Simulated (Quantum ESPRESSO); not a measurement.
Consider RbHO (Cmc2_1).

```cif
data_structure
_symmetry_space_group_name_H-M 'P 1'
_symmetry_Int_Tables_number 1
_cell_length_a 5.7736
_cell_length_b 5.7736
_cell_length_c 4.2027
_cell_angle_alpha 90.000
_cell_angle_beta 90.000
_cell_angle_gamma 138.216
_cell_volume 93.35
loop_
_atom_site_label
_atom_site_type_symbol
_atom_site_fract_x
_atom_site_fract_y
_atom_site_fract_z
_atom_site_occupancy
Rb1 Rb 0.36179 0.63821 0.76106 1
Rb2 Rb 0.63821 0.36179 0.26106 1
O3 O 0.09821 0.90179 0.73754 1
O4 O 0.90179 0.09821 0.23754 1
H5 H 0.03225 0.96775 0.89679 1
H6 H 0.96775 0.03225 0.39679 1
```

Absorber: atom 3, with 1 H at 0.98 Å, 3 Rb at 2.85 to 2.90 Å, 2 Rb at 3.04 Å and 2 Rb at 3.28 Å (8-fold, site symmetry m). Method: Quantum ESPRESSO XSpectra, LDA, full core hole (charged cell), 12-atom cell with 5.8 Å between holes, 4×4×4 k points, dipole transitions, Lorentzian half width 0.3 eV up to 4 eV, rising linearly to 2.5 eV at 25 eV (counted from xe0, 1.4 eV below the zero used here).

Question: Predict the near-edge structure at the O K edge.

Main maxima up to 24 eV above the zero (height): 2.6 eV (2.34), 5.4 eV (1.82) and 21.7 eV (0.80). A K edge sees empty p states on the absorber. The total-energy difference plus the lowest empty eigenvalue puts the zero at 534.67 eV. One term is added: -8.83 eV, since the hole is spin-paired here and a spin-polarised one costs that much less in the free atom (computed apart). The photon energy is then 525.84 eV. The functional and the charged cell's background leave an error in such absolute values: in the free atom LDA prices this hole 4.1 eV below PBE (computed apart), and PBE is itself good to a few eV.

The O K spectrum (energy from the lowest empty level; intensity scaled to a mean of 1 over the first 20 eV; the points at xe0, where the cut of filled states can leave a spike, are interpolated; polarised curves are means over the symmetry-equivalent atoms):

```tsv
E (eV)	isotropic	ε ∥ x	ε ∥ y	ε ∥ z
-2.0	0.04	0.03	0.05	0.04
-1.5	0.05	0.03	0.06	0.05
-1.0	0.06	0.04	0.07	0.07
-0.5	0.08	0.05	0.10	0.09
0.0	0.12	0.08	0.15	0.14
0.5	0.22	0.13	0.27	0.26
1.0	0.40	0.23	0.48	0.48
1.5	0.70	0.35	0.91	0.85
2.0	1.31	0.73	1.75	1.46
2.5	2.26	1.57	3.12	2.09
3.0	2.02	1.48	2.59	1.99
3.5	1.79	1.43	1.82	2.10
4.0	1.71	1.46	1.53	2.15
4.5	1.64	1.51	1.49	1.92
5.0	1.76	1.55	1.68	2.05
5.5	1.81	1.37	1.95	2.11
6.0	1.66	1.09	1.88	2.00
6.5	1.45	0.88	1.63	1.85
7.0	1.30	0.78	1.46	1.66
7.5	1.20	0.77	1.37	1.46
8.0	1.12	0.79	1.32	1.25
8.5	1.03	0.75	1.27	1.06
9.0	0.93	0.69	1.20	0.91
9.5	0.83	0.62	1.08	0.78
10.0	0.75	0.60	0.96	0.71
10.5	0.71	0.61	0.87	0.66
11.0	0.70	0.63	0.82	0.64
11.5	0.69	0.64	0.79	0.63
12.0	0.69	0.65	0.78	0.64
12.5	0.70	0.65	0.77	0.66
13.0	0.70	0.66	0.76	0.67
13.5	0.70	0.69	0.72	0.68
14.0	0.70	0.73	0.68	0.69
14.5	0.71	0.79	0.65	0.70
15.0	0.73	0.85	0.64	0.70
15.5	0.74	0.89	0.65	0.69
16.0	0.74	0.89	0.66	0.67
16.5	0.74	0.87	0.67	0.66
17.0	0.73	0.85	0.68	0.66
17.5	0.73	0.82	0.69	0.66
18.0	0.73	0.80	0.71	0.68
18.5	0.74	0.78	0.74	0.70
19.0	0.75	0.77	0.76	0.72
19.5	0.76	0.75	0.78	0.75
20.0	0.77	0.74	0.80	0.79
20.5	0.78	0.72	0.81	0.82
21.0	0.79	0.71	0.82	0.85
21.5	0.80	0.71	0.82	0.87
22.0	0.80	0.70	0.81	0.87
22.5	0.79	0.70	0.81	0.88
23.0	0.79	0.69	0.80	0.87
23.5	0.78	0.68	0.79	0.86
24.0	0.77	0.68	0.78	0.85
24.5	0.76	0.67	0.78	0.83
25.0	0.75	0.67	0.78	0.82
25.5	0.75	0.67	0.77	0.80
26.0	0.74	0.67	0.77	0.78
26.5	0.74	0.68	0.77	0.76
27.0	0.73	0.68	0.77	0.75
27.5	0.72	0.67	0.76	0.73
28.0	0.71	0.67	0.75	0.71
28.5	0.70	0.66	0.73	0.69
29.0	0.68	0.66	0.72	0.67
29.5	0.67	0.65	0.71	0.66
30.0	0.66	0.64	0.69	0.64
30.5	0.64	0.63	0.68	0.63
31.0	0.63	0.62	0.66	0.61
31.5	0.62	0.62	0.65	0.60
32.0	0.61	0.61	0.63	0.59
```

The holes are only 5.8 Å apart, so the shape is probably not converged with cell size; no larger cell was run here. The structure is a computed Materials Project entry and may be a hypothetical form.

Wall times of the underlying runs (LDA, RbHO, cutoff 50 Ry), on shared hosts:

| program | run | atoms | k-mesh | core hole | hardware | wall time |
| --- | --- | --- | --- | --- | --- | --- |
| Quantum ESPRESSO's pw.x | SCF | 6 | 7×7×6 | – | 4 MPI ranks of Arm Neoverse V2 | 44 s |
| Quantum ESPRESSO's pw.x | SCF | 12 | 4×3×3 | FCH | 4 MPI ranks of Arm Neoverse V2 | 44 s |
| Quantum ESPRESSO's xspectra.x | a stored spectrum broadened anew | 12 | 4×4×4 | FCH | 1 thread of Arm Neoverse V2 | 3.4 s |

Each time is that of one step. Some steps read the files of earlier runs, which need not all be listed here.

[Banner, clock and machine lines of the logs are left out without a mark of their own.]

[Logs are printed without paths, hosts, clocks, repeated set-up lines and the standing remarks that a program may print on its own settings, such as how far it seeks lower states.]

[Hosts, paths, dates, database ids (printed as entryN), source tags and the programs' standing remarks are cut or masked in the printed files.]

[Lists of maxima count a maximum above −3 eV only where it reaches 4 % of the highest in the window and stands out from its surroundings by 2 % of it (1.5 % where it reaches 55 %); shoulders and weaker maxima are passed over, and of the rest the first, up to two pre-edge ones and the few strongest are named.]

[This study's Quantum ESPRESSO runs used version 7.5.]
